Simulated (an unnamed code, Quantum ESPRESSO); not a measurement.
# HgS (Fm-3m): zone-centre phonons, part 2 of 2

Aim: the zone-centre modes of HgS (Fm-3m).

Quantum ESPRESSO 7.5; DFT PBEsol, scalar-relativistic, plane waves, GBRV ultrasoft pseudopotentials.

So far. Step 2 (A probe with smearing): No gap opens on this mesh, so smearing is kept; the start stands at -4.4 GPa. Step 4 (Ground state): The cell stands at -0.054 GPa, close enough for phonons. The relaxed cell has a = 5.456 Å (conventional setting).

### Step 5. Zone-centre response

At q = 0 one unit cell holds all displacements; symmetry groups them into irreducible representations that are solved one by one. With smeared occupations no response to a homogeneous field can be asked.

Contents of ph.in:

```
phonons
&INPUTPH
  prefix       = 'x'
  outdir       = './tmp'
  fildyn       = 'g.dyn'
  tr2_ph       = 1.0d-18
  alpha_mix(1) = 0.4
  nmix_ph      = 8
/
0.000000000 0.000000000 0.000000000
```

On the command line:

```bash
OMP_NUM_THREADS=1 mpirun -n 4 ph.x -nk 4 -in ph.in > ph.out
```

Numbers of over 12 decimals in the logs are rounded to 6 here.

The program printed:

```text
[banners, grids, parts of the stress and lines that vanish by symmetry left out]
[banner, memory and clock lines left out]
Program PHONON v.7.5

     ./tmp/x.save/

     IMPORTANT: XC functional enforced from input :
     Exchange-correlation= PBESOL
                           (   1   4  10   8   0   0   0)
     Any further DFT definition will be discarded
     Please, verify this is what you really want

     G-vector sticks info

     Reading collected, re-writing distributed wavefunctions in ./tmp/

     Number and degeneracy of irreps per q-point
       N         xq(1)         xq(2)         xq(3)   N irreps
       1   0.000000000   0.000000000   0.000000000       2
        3   3

     Calculation of q =    0.0000000   0.0000000   0.0000000

     phonons

     bravais-lattice index     =            2
     lattice parameter (alat)  =      10.3104  a.u.
     unit-cell volume          =     274.0098 (a.u.)^3
     number of atoms/cell      =            2
     number of atomic types    =            2
     kinetic-energy cut-off    =      40.0000  Ry
     charge density cut-off    =     240.0000  Ry
     convergence threshold     =      1.0E-18
     beta                      =       0.4000
     number of iterations used =            8
     Exchange-correlation= PBESOL
                           (   1   4  10   8   0   0   0)

     celldm(1)=   10.31040  celldm(2)=    0.00000  celldm(3)=    0.00000
     celldm(4)=    0.00000  celldm(5)=    0.00000  celldm(6)=    0.00000

     crystal axes: (cart. coord. in units of alat)
               a(1) = ( -0.5000  0.0000  0.5000 )
               a(2) = (  0.0000  0.5000  0.5000 )
               a(3) = ( -0.5000  0.5000  0.0000 )

     reciprocal axes: (cart. coord. in units 2 pi/alat)
               b(1) = ( -1.0000 -1.0000  1.0000 )
               b(2) = (  1.0000  1.0000  1.0000 )
               b(3) = ( -1.0000  1.0000 -1.0000 )

     Atoms inside the unit cell:

     Cartesian axes

     site n.  atom      mass           positions (alat units)
        1  Hg    200.5920   tau(    1) = (    0.00000    0.00000    0.00000  )
        2  S      32.0600   tau(    2) = (   -0.50000    0.50000    0.50000  )

     Computing dynamical matrix for
                    q = (   0.0000000   0.0000000   0.0000000 )

     49 Sym.Ops. (with q -> -q+G )

     G cutoff =  646.2526  (  17153 G-vectors)     FFT grid: ( 36, 36, 36)
     G cutoff =  430.8350  (   9377 G-vectors)  smooth grid: ( 30, 30, 30)

     number of k points=    72  Marzari-Vanderbilt smearing, width (Ry)=  0.0200
                       cart. coord. in units 2pi/alat
        k(    1) = (   0.0000000   0.0000000   0.0000000), wk =   0.0011574
        k(    2) = (  -0.0833333   0.0833333  -0.0833333), wk =   0.0092593
        k(    3) = (  -0.1666667   0.1666667  -0.1666667), wk =   0.0092593
        [... further k-points left out ...]

     PseudoPot. # 1 for Hg read from file:
     ./pseudo/Hg.upf
     Pseudo is Ultrasoft + core correction, Zval = 12.0
     Using radial grid of  985 points,  6 beta functions with:
                l(1) =   0
                l(2) =   0
                l(3) =   1
                l(4) =   1
                l(5) =   2
                l(6) =   2
     Q(r) pseudized with  8 coefficients,  rinner =    2.000   2.000   2.000
                                                       2.000   2.000

     PseudoPot. # 2 for S  read from file:
     ./pseudo/S.upf
     Pseudo is Ultrasoft + core correction, Zval =  6.0
     Using radial grid of  907 points,  6 beta functions with:
                l(1) =   0
                l(2) =   0
                l(3) =   1
                l(4) =   1
                l(5) =   2
                l(6) =   2
     Q(r) pseudized with  8 coefficients,  rinner =    1.300   1.300   1.300
                                                       1.300   1.300

     Mode symmetry, O_h (m-3m)  point group:

     Atomic displacements:
     There are    2 irreducible representations

     Representation     1      3 modes -  To be done

     Representation     2      3 modes -  To be done

     Alpha used in Ewald sum =   2.4000

     Representation #   1 modes #   1   2   3

     Self-consistent Calculation
      thresh= 1.000E-02 alpha_mix =  0.400 |ddv_scf|^2 =  2.327E-07
      thresh= 4.824E-05 alpha_mix =  0.400 |ddv_scf|^2 =  1.562E-08
      thresh= 1.250E-05 alpha_mix =  0.400 |ddv_scf|^2 =  1.561E-09
      thresh= 3.951E-06 alpha_mix =  0.400 |ddv_scf|^2 =  1.532E-11
      thresh= 3.914E-07 alpha_mix =  0.400 |ddv_scf|^2 =  2.366E-13
      thresh= 4.864E-08 alpha_mix =  0.400 |ddv_scf|^2 =  6.304E-14
      thresh= 2.511E-08 alpha_mix =  0.400 |ddv_scf|^2 =  2.002E-16
      thresh= 1.415E-09 alpha_mix =  0.400 |ddv_scf|^2 =  3.272E-18
      thresh= 1.809E-10 alpha_mix =  0.400 |ddv_scf|^2 =  3.735E-19

     End of self-consistent calculation

     Convergence has been achieved

     Representation #   2 modes #   4   5   6

     Self-consistent Calculation
      thresh= 1.000E-02 alpha_mix =  0.400 |ddv_scf|^2 =  1.771E-06
      thresh= 1.331E-04 alpha_mix =  0.400 |ddv_scf|^2 =  1.077E-07
      thresh= 3.282E-05 alpha_mix =  0.400 |ddv_scf|^2 =  1.182E-09
      thresh= 3.437E-06 alpha_mix =  0.400 |ddv_scf|^2 =  3.898E-11
      thresh= 6.243E-07 alpha_mix =  0.400 |ddv_scf|^2 =  4.869E-13
      thresh= 6.978E-08 alpha_mix =  0.400 |ddv_scf|^2 =  5.064E-14
      thresh= 2.250E-08 alpha_mix =  0.400 |ddv_scf|^2 =  7.378E-16
      thresh= 2.716E-09 alpha_mix =  0.400 |ddv_scf|^2 =  1.029E-17
      thresh= 3.208E-10 alpha_mix =  0.400 |ddv_scf|^2 =  2.868E-19

     End of self-consistent calculation

     Convergence has been achieved

     Number of q in the star =    1
     List of q in the star:
          1   0.000000000   0.000000000   0.000000000

     Diagonalizing the dynamical matrix

     q = (    0.000000000   0.000000000   0.000000000 )

 **************************************************************************
     freq (    1) =      -0.212703 [THz] =      -7.095016 [cm-1]
     freq (    2) =      -0.212703 [THz] =      -7.095016 [cm-1]
     freq (    3) =      -0.212703 [THz] =      -7.095016 [cm-1]
     freq (    4) =       4.496774 [THz] =     149.996238 [cm-1]
     freq (    5) =       4.496774 [THz] =     149.996238 [cm-1]
     freq (    6) =       4.496774 [THz] =     149.996238 [cm-1]
 **************************************************************************

     Mode symmetry, O_h (m-3m)  point group:

     freq (   1-   3) =         -7.1  [cm-1]   --> T_1u G_15  G_4- I
     freq (   4-   6) =        150.0  [cm-1]   --> T_1u G_15  G_4- I
```

This step gave:

```
largest acoustic frequency at the zone centre before the sum rule : -7.1 cm⁻¹
highest optical zone-centre mode (no LO-TO term)                  : 150 cm⁻¹
lowest optical zone-centre mode                                   : 150 cm⁻¹
```

Optical modes; normalised displacements of the dynamical-matrix file. The modes at Γ (shares of kinetic energy by element, %):

```tsv
mode	frequency (cm⁻¹)	symmetry	Hg %	S %
1	150.0	T1u	14	86
2	150.0	T1u	14	86
3	150.0	T1u	14	86
```

Displacements in mode 2 (150.0 cm⁻¹), the largest set to 1:
```
Hg1  0.03  0.16  0.16
S2  -0.20 -1.00 -0.97
```

The acoustic modes at Γ come out as far as 7.1 cm⁻¹ from zero, where they should vanish, a small numerical error.

### Step 6. Zone-centre analysis

A rigid shift of the crystal must cost nothing, but grids and finite bases break this; the acoustic sum rule is imposed before the matrix is diagonalised again.

Contents of dynmat.in:

```
&INPUT
  fildyn = 'g.dyn'
  asr    = 'simple'
/
```

On the command line:

```bash
dynmat.x -in dynmat.in > dynmat.out
```

The program printed:

```text
[banner, memory and clock lines left out]
Program DYNMAT v.7.5

     Reading Dynamical Matrix from file g.dyn
     ...Force constants read
     ...epsilon and Z* not read (not found on file)
     A direction for q was not specified:TO-LO splitting will be absent

     Polarizability (A^3 units)
     multiply by 1.000000 for Clausius-Mossotti correction
         0.000000    0.000000    0.000000
         0.000000    0.000000    0.000000
         0.000000    0.000000    0.000000

     IR activities are in (D/A)^2/amu units

# mode   [cm-1]    [THz]      IR
    1     -0.00   -0.0000    0.0000
    2     -0.00   -0.0000    0.0000
    3      0.00    0.0000    0.0000
    4    150.79    4.5204    0.0000
    5    150.79    4.5204    0.0000
    6    150.79    4.5204    0.0000
```

Numbers from this step:

```yaml
highest_optical_zone_centre_mode_no_lo_to_term: 150.8 cm⁻¹
lowest_optical_zone_centre_mode: 150.8 cm⁻¹
```

Zone-centre frequencies as printed; negative means imaginary. Modes:

```tsv
mode	frequency (cm⁻¹)
1	0
2	0
3	0
4	150.8
5	150.8
6	150.8
```

The rule also moves an optical mode by 0.8 cm⁻¹.

### Step 7. Sum rules set otherwise (asr no)

Without the rule the raw error of the acoustic modes shows.

Contents of dynmat.in:

```
&INPUT
  fildyn = 'g.dyn'
  asr    = 'no'
/
```

On the command line:

```bash
dynmat.x -in dynmat.in > dynmat.out
```

The program printed:

```text
[banner, memory and clock lines left out]
Program DYNMAT v.7.5

     Reading Dynamical Matrix from file g.dyn
     ...Force constants read
     ...epsilon and Z* not read (not found on file)
     A direction for q was not specified:TO-LO splitting will be absent

     Polarizability (A^3 units)
     multiply by 1.000000 for Clausius-Mossotti correction
         0.000000    0.000000    0.000000
         0.000000    0.000000    0.000000
         0.000000    0.000000    0.000000

     IR activities are in (D/A)^2/amu units

# mode   [cm-1]    [THz]      IR
    1     -7.10   -0.2127    0.0000
    2     -7.10   -0.2127    0.0000
    3     -7.10   -0.2127    0.0000
    4    150.00    4.4968    0.0000
    5    150.00    4.4968    0.0000
    6    150.00    4.4968    0.0000
```

Numbers from this step:

* highest optical zone-centre mode (no LO-TO term): 150 cm⁻¹
* lowest optical zone-centre mode: 150 cm⁻¹

Zone-centre frequencies as printed; negative means imaginary. Modes:

```tsv
mode	frequency (cm⁻¹)
1	-7.1
2	-7.1
3	-7.1
4	150
5	150
6	150
```

Against the first rule no mode moves by more than 7.2 cm⁻¹.

### Step 8. Sum rules set otherwise: a sum rule for molecules or wires on a crystal

This rule also removes rotations, which suits wires and not a crystal; it is tried to see the harm.

Contents of dynmat.in:

```
&INPUT
  fildyn = 'g.dyn'
  asr    = 'one-dim'
/
```

On the command line:

```bash
dynmat.x -in dynmat.in > dynmat.out
```

The program printed:

```text
[banner, memory and clock lines left out]
Program DYNMAT v.7.5

     Reading Dynamical Matrix from file g.dyn
     ...Force constants read
     ...epsilon and Z* not read (not found on file)
asr rotation axis in 1D system=    3
     Acoustic Sum Rule: || Z*(ASR) - Z*(orig)|| =    0.000000E+00
     Acoustic Sum Rule: ||dyn(ASR) - dyn(orig)||=    9.469984E-02
     A direction for q was not specified:TO-LO splitting will be absent

     Polarizability (A^3 units)
     multiply by 1.000000 for Clausius-Mossotti correction
         0.000000    0.000000    0.000000
         0.000000    0.000000    0.000000
         0.000000    0.000000    0.000000

     IR activities are in (D/A)^2/amu units

# mode   [cm-1]    [THz]      IR
    1     -0.00   -0.0000    0.0000
    2     -0.00   -0.0000    0.0000
    3     -0.00   -0.0000    0.0000
    4      0.00    0.0000    0.0000
    5    150.44    4.5100    0.0000
    6    150.44    4.5100    0.0000
```

The run ended normally, but on settings that are not sound.

The fault: a sum rule for molecules or wires on a crystal; 1 optical mode is projected out to zero frequency, as if it were a rotation.

For a crystal the rule has to be 'simple' or 'crystal'.

Zone-centre frequencies as printed; negative means imaginary. Modes:

```tsv
mode	frequency (cm⁻¹)
1	0
2	0
3	0
4	0
5	150.4
6	150.4
```

### Step 9. Cross-check with the unnamed code

The same cell goes through another code, with its own cutoff. It uses its own PAW datasets, so the potentials differ. Its k mesh is centred on Γ.

This step: DFT PBEsol, scalar-relativistic, plane waves, PAW (unnamed code).

Contents of input.yaml:

```yaml
crystal:
  lattice:
    - [-2.7280135336, 0.0, 2.7280135336]
    - [0.0, 2.7280135336, 2.7280135336]
    - [-2.7280135336, 2.7280135336, 0.0]
  atoms:
    - { symbol: Hg, position: [0.0, 0.0, 0.0] }
    - { symbol: S, position: [0.5, 0.5, 0.5] }
kpoints:
  mp_grid: { grid: [12, 12, 12] }
hamiltonian:
  xc: pbesol
scf:
  occupations: { method: cold, width: 0.27211 }
output:
  eigenvalues: true
phonons:
  method: dfpt
```

On the command line:

```bash
dft run input.yaml --threads 4 --pin off --max-ram 8192MiB --backend cpu --events-out ev --progress --plain --runs-dir out
```

The program printed:

```text
Engine: dft, aarch64-unknown-linux-gnu
Pseudopotentials: kind: paw
Pseudopotential: Hg, paw, valence charge 20, recommended cutoff 420 eV (normal), Hg.paw
Pseudopotential: S, paw, valence charge 6, recommended cutoff 420 eV (normal), S.paw
Functional definition: PBEsol
  exchange = pbesol_x
  correlation = pbesol_c
Crystal: 2 atoms, lattice volume = 40.604 Å³
Basis set: ecut = 420 eV, 821 PW (Γ), exchange–correlation on 54×54×54 points (8 copies of the dense FFT grid, shifted against one another)
Bands: 17, of which v1, the nominal top of the filled ones, is band 13 counted from 1 (12 counted from 0)
Symmetry: 48 space group operations
k-points: 163 of 1728 (irreducible under 8 space group operations, time reversal used)
Non-local potential: Hg, projectors of the file, l = 0: 3, l = 1: 2, l = 2: 2, l = 3: 1
Non-local potential: S, projectors of the file, l = 0: 2, l = 1: 2, l = 2: 2
PAW form: soft (Blöchl's): semilocal exchange-correlation on the pseudo side does not see the compensation charge
PAW frozen core: Hg, regenerated for the run's functional, and the local potential with it (the file was generated under x = pbe(κ = 0.804, μ = 0.219515), c = pbe(β = 0.066725))
PAW frozen core: S, regenerated for the run's functional, and the local potential with it (the file was generated under x = pbe(κ = 0.804, μ = 0.219515), c = pbe(β = 0.066725))
PAW one-centre angular grid: Hg, 590 points (default); XC on 64 Gauss nodes
PAW one-centre angular grid: S, 110 points (default); XC on 64 Gauss nodes
Initial density: superposition of atomic densities (neutral atoms: chi_scale 0, normalization atom), corrected by the library's trained network
Initial wavefunctions: pseudopotential atomic-orbital guess
Functional: x = pbesol(κ = 0.804, μ = 0.123457), c = pbesol(β = 0.046)
SCF iter   1: F=—  HF=-14553.039030 eV  |F-HF|=—  |Δ(HF+E_count)|=         —  Δρ=5.88e-3  dr2=1.89e-2  ethr=1.77e-3  ⟨swp⟩=4.9  Hψ=12932  notcnv=0
preconditioner: auto → Kerker (q_TF=auto, 2.533 Å⁻¹)  [metal: Δε(μ)=0.070 eV  Ē_g=11.496 eV  σ=0.272 eV  W_gap=0.18  n_scr=14 (ndim 8)  ℏωp=24.7 eV  f_vac=0.004  D(μ)=0.90/eV (n_scr^D=8)]
SCF iter   2: F=—  HF=-14553.035066 eV  |F-HF|=—  |Δ(HF+E_count)|=   3.96e-3  S|Δr|=    0.00e0  Δρ=3.06e-3  dr2=5.42e-3  ethr=7.28e-5  ⟨swp⟩=1.0  Hψ=4078  notcnv=0
SCF iter   3: F=—  HF=-14553.033531 eV  |F-HF|=—  |Δ(HF+E_count)|=   1.54e-3  S|Δr|=    0.00e0  Δρ=5.11e-4  dr2=9.46e-5  ethr=2.08e-5  ⟨swp⟩=2.1  Hψ=4025  notcnv=0
SCF iter   4: F=—  HF=-14553.033563 eV  |F-HF|=—  |Δ(HF+E_count)|=   3.24e-5  S|Δr|=    0.00e0  Δρ=1.28e-4  dr2=9.38e-6  ethr=3.64e-7  ⟨swp⟩=1.5  Hψ=3118  notcnv=0
SCF iter   5: F=—  HF=-14553.033569 eV  |F-HF|=—  |Δ(HF+E_count)|=   6.39e-6  S|Δr|=    0.00e0  Δρ=3.66e-5  dr2=5.38e-7  ethr=3.61e-8  ⟨swp⟩=2.0  Hψ=4243  notcnv=0
SCF iter   6: F=—  HF=-14553.033570 eV  |F-HF|=—  |Δ(HF+E_count)|=   7.33e-7  S|Δr|=    0.00e0  Δρ=6.06e-6  dr2=1.13e-8  ethr=2.07e-9  ⟨swp⟩=2.0  Hψ=4116  notcnv=0
SCF iter   7: F=—  HF=-14553.033570 eV  |F-HF|=—  |Δ(HF+E_count)|=   8.79e-9  S|Δr|=    0.00e0  Δρ=6.74e-7  dr2=9.49e-11  ethr=4.33e-11  ⟨swp⟩=2.0  Hψ=4250  notcnv=0
SCF iter   8: F=-14553.033570 eV  HF=-14553.033570 eV  |F-HF|=0.00e0  |Δ(HF+E_count)|=  1.62e-10  S|Δr|=    0.00e0  Δρ=9.23e-8  dr2=1.60e-12  ethr=1.00e-12  ⟨swp⟩=5.4  Hψ=11404  notcnv=0
SCF 1 converged in 8 iterations: F = -14553.033570 eV  dr2 = 1.60e-12
  greatest PAW one-centre occupation: 1.000 electrons in one spin orbital (limit 2), on the Hg atom at site 0 (counted from 0), in its partial waves of l = 0
DFPT response loops at Γ: preconditioner auto → Kerker (q_TF=auto, 2.533 Å⁻¹) (partly filled bands, converged f_vac=0.004); β = 1.00, the filter's whole step (`scf.mixing.beta` (0.50) is not read by the response loops under this deck's `scf.mixing.preconditioner`; to damp them name `kerker` or `kerker_dos`, under which they read `scf.mixing.beta`, and type it under 1.00, their step now; both keys bind the ground state too); Broyden in place of MSR1
SCF converged after 8 iterations
Stability not checked: this state was not tested for a lower state beside it, because cold or Methfessel-Paxton smearing, or corrected tetrahedra, fill the levels in a way that the test cannot read (fill_not_monotonic; see scf.lower_state_search)
Free energy (F): -14553.033570 eV
Harris-Foulkes:  -14553.033570 eV  (|F-HF|=0.00e0)
Internal energy: -14553.042891 eV  (E = F + TS)
E sigma→0 (E₀):  -14553.036677 eV
Entropy (-TS):   0.009321 eV (4.660 meV/atom)
Fermi energy:    11.363077 eV
--- Per-component energies (eV) ---
  E_band       = -414.960001
  E_kinetic    = 708.732805
  E_local      = -2938.967164  (includes V_loc(G=0)·N_el)
  E_nonlocal   = 106.276930
  E_hartree    = 1252.412802
  E_xc         = -314.271653
  E_vxc        = -348.074337  (∫ρ·V_xc dr)
  E_paw        = -10384.594657  (= ΣΔE_a)
  E_vpaw       = -447.754762  (= ΣTr[D̂ρ^β])
  E_aug_tail   = 0.000907  (compensation charges beyond the density's cutoff)
  E_ewald      = -2983.023461
  E_core_change = 0.390601  (= ΣΔE_core)
  E_smearing   = 0.009321  (= −TS)
  E_closure    = 0.000000  (closes the sum)
  Σ components = -14553.033570   (vs F -14553.033570, Δ=0.00e0)
--- Band table (eV; the first three rows and the last of 163) ---
  k-point 0: bands = [... 9 lower, 4.9607, 9.9571, 9.9571, 9.9571, 10.6512, 20.8653, 20.8653, 20.8653]
  k-point 1: bands = [... 9 lower, 4.9833, 9.0521, 10.0599, 10.0599, 11.5856, 19.8726, 20.6582, 20.6582]
  k-point 2: bands = [... 9 lower, 5.0526, 7.9880, 10.3390, 10.3390, 12.7350, 18.5341, 19.7493, 19.7493]
  k-point 162: bands = [... 9 lower, 6.1918, 6.5060, 8.5932, 8.5932, 9.5979, 17.8792, 20.5966, 22.2465]
--- Phonons (Γ-DFPT): 2 representative perturbations + reference, on 163 of 1728 k-points (Σ response iterations 6) ---
  k mesh reduced under 8 symmetry operations, with k and −k counted as one. Each operation leaves every solved perturbation unchanged. A smaller set is not used because it would not reduce the number of displacements times k-points to solve
  ASR residual: 5.059e-5 → 0.000e0 eV/Å²; symmetrization residual: 4.090e-6 eV/Å²
  ASR residual per site (eV/Å²): 5.06e-5 1.43e-5
  Γ frequencies (cm⁻¹): 0.00 0.00 0.00 147.21 147.21 147.21
  non-analytic LO–TO correction: not included (Born effective charges unavailable; polar crystals: no LO–TO splitting at Γ)
```

Run time: 7.2 s. Hardware: 4 threads; peak memory 0.58 GiB.

Read from the output:

- sum-rule residual before enforcement: 5.06e-5 eV/Å²
- highest optical zone-centre mode (no LO-TO term): 147.2 cm⁻¹
- lowest optical zone-centre mode: 147.2 cm⁻¹

### Step 10. Side by side: QE GBRV and the unnamed code, PAW

Worked out from the results:

```yaml
root_mean_square_difference: 3.58 cm⁻¹
largest_difference: 3.58 cm⁻¹
```

Frequencies side by side, by row:

```tsv
q (reciprocal lattice)	mode	QE GBRV (cm⁻¹)	unnamed code, PAW (cm⁻¹)
0 0 0	1	0	0
0 0 0	2	0	0
0 0 0	3	0	0
0 0 0	4	150.8	147.2
0 0 0	5	150.8	147.2
0 0 0	6	150.8	147.2
```

At the zone centre the largest difference (acoustic modes at Γ apart) is 2 % of the highest mode.

### Step 11. Results

```json
{
  "space group after relaxation": "Fm-3m",
  "volume per atom": "20.3 Å³",
  "highest optical zone-centre mode (no LO-TO term)": "150.8 cm⁻¹",
  "imaginary optical modes at the zone centre (no q mesh in this session)": "none",
  "largest difference from the unnamed code, PAW": "3.58 cm⁻¹"
}
```

At the PBEsol level the optical modes of HgS (Fm-3m) at the zone centre lie at 151 cm⁻¹. QE GBRV and the unnamed code, PAW differ by 3.6 cm⁻¹ in the root mean square and by 3.6 cm⁻¹ at most, 2.4 % of the highest mode compared (acoustic modes at Γ left out); the two use different potentials, and the cell was not relaxed for the second set. These are harmonic frequencies at zero temperature: anharmonic shifts and linewidths and thermal expansion are left out. Spin-orbit coupling is left out, which can matter for the heavy elements here. In a metal the frequencies hang on the k mesh and the smearing, most of all near Kohn anomalies. The structure comes from a database and need not be the phase that is stable at ambient conditions.

[Host names and launcher messages were left out of these logs when they were recorded.]

[Logs are printed without paths, hosts, clocks, repeated set-up lines and the standing remarks that a program may print on its own settings, such as how far it seeks lower states.]

[Hosts, paths, dates, database ids (printed as entryN), source tags and the programs' standing remarks are cut or masked in the printed files.]
